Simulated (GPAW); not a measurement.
**A GW chain in GPAW: CsI (Pm-3m)**

It takes space group Pm-3m (No. 221, cubic). The conventional cell has a = 4.567 Å, b = 4.567 Å, c = 4.567 Å, α = 90.00°, β = 90.00°, γ = 90.00°. Nearest to Cs lie 8 I at 3.95 Å. Nearest to I lie 8 Cs at 3.95 Å. Farther neighbours and most contacts between anions are not listed.

- method: DFT, LDA, plane waves, PAW (and 1 further level or step)
- program: GPAW 26.7.0
- settings of one run: cutoff 450 eV, GPAW PAW setups 1.2.1 data release, 4×4×4 k-mesh, nbands 1426
- cost: 3 runs, 11 min in all on 8 MPI ranks of Intel Xeon 6975P-C (Granite Rapids), shared host (the runs of this entry)
- notes: The cell and positions come from the Crystallography Open Database and are kept as given unless a step says otherwise. Limits: no spin-orbit coupling. Bands and cutoff are finite, so the gap is not at the basis limit. The miss can reach some tenths of an eV and take either sign; the mesh is an error of its own.
- LDA gap: 3.53 eV, indirect
- G0W0 gap on the mesh: 5.68 eV
- GW settings: 4×4×4 mesh, 658 bands, screening to 210 eV, Godby-Needs plasmon pole
- known limits: not at the basis limit; no spin-orbit coupling

G0W0 moves the gap on the mesh from 3.53 eV to 5.68 eV (+2.15 eV), with Z of 0.81 and 0.85 at the edges. Only 2 of the mesh's irreducible points were corrected, so a valley elsewhere could overtake.

[Runs of the session that timed out or met a known fault of the program may be left out.]

[Hosts, paths, dates, database ids (printed as entryN), source tags and the programs' standing remarks are cut or masked in the printed files.]
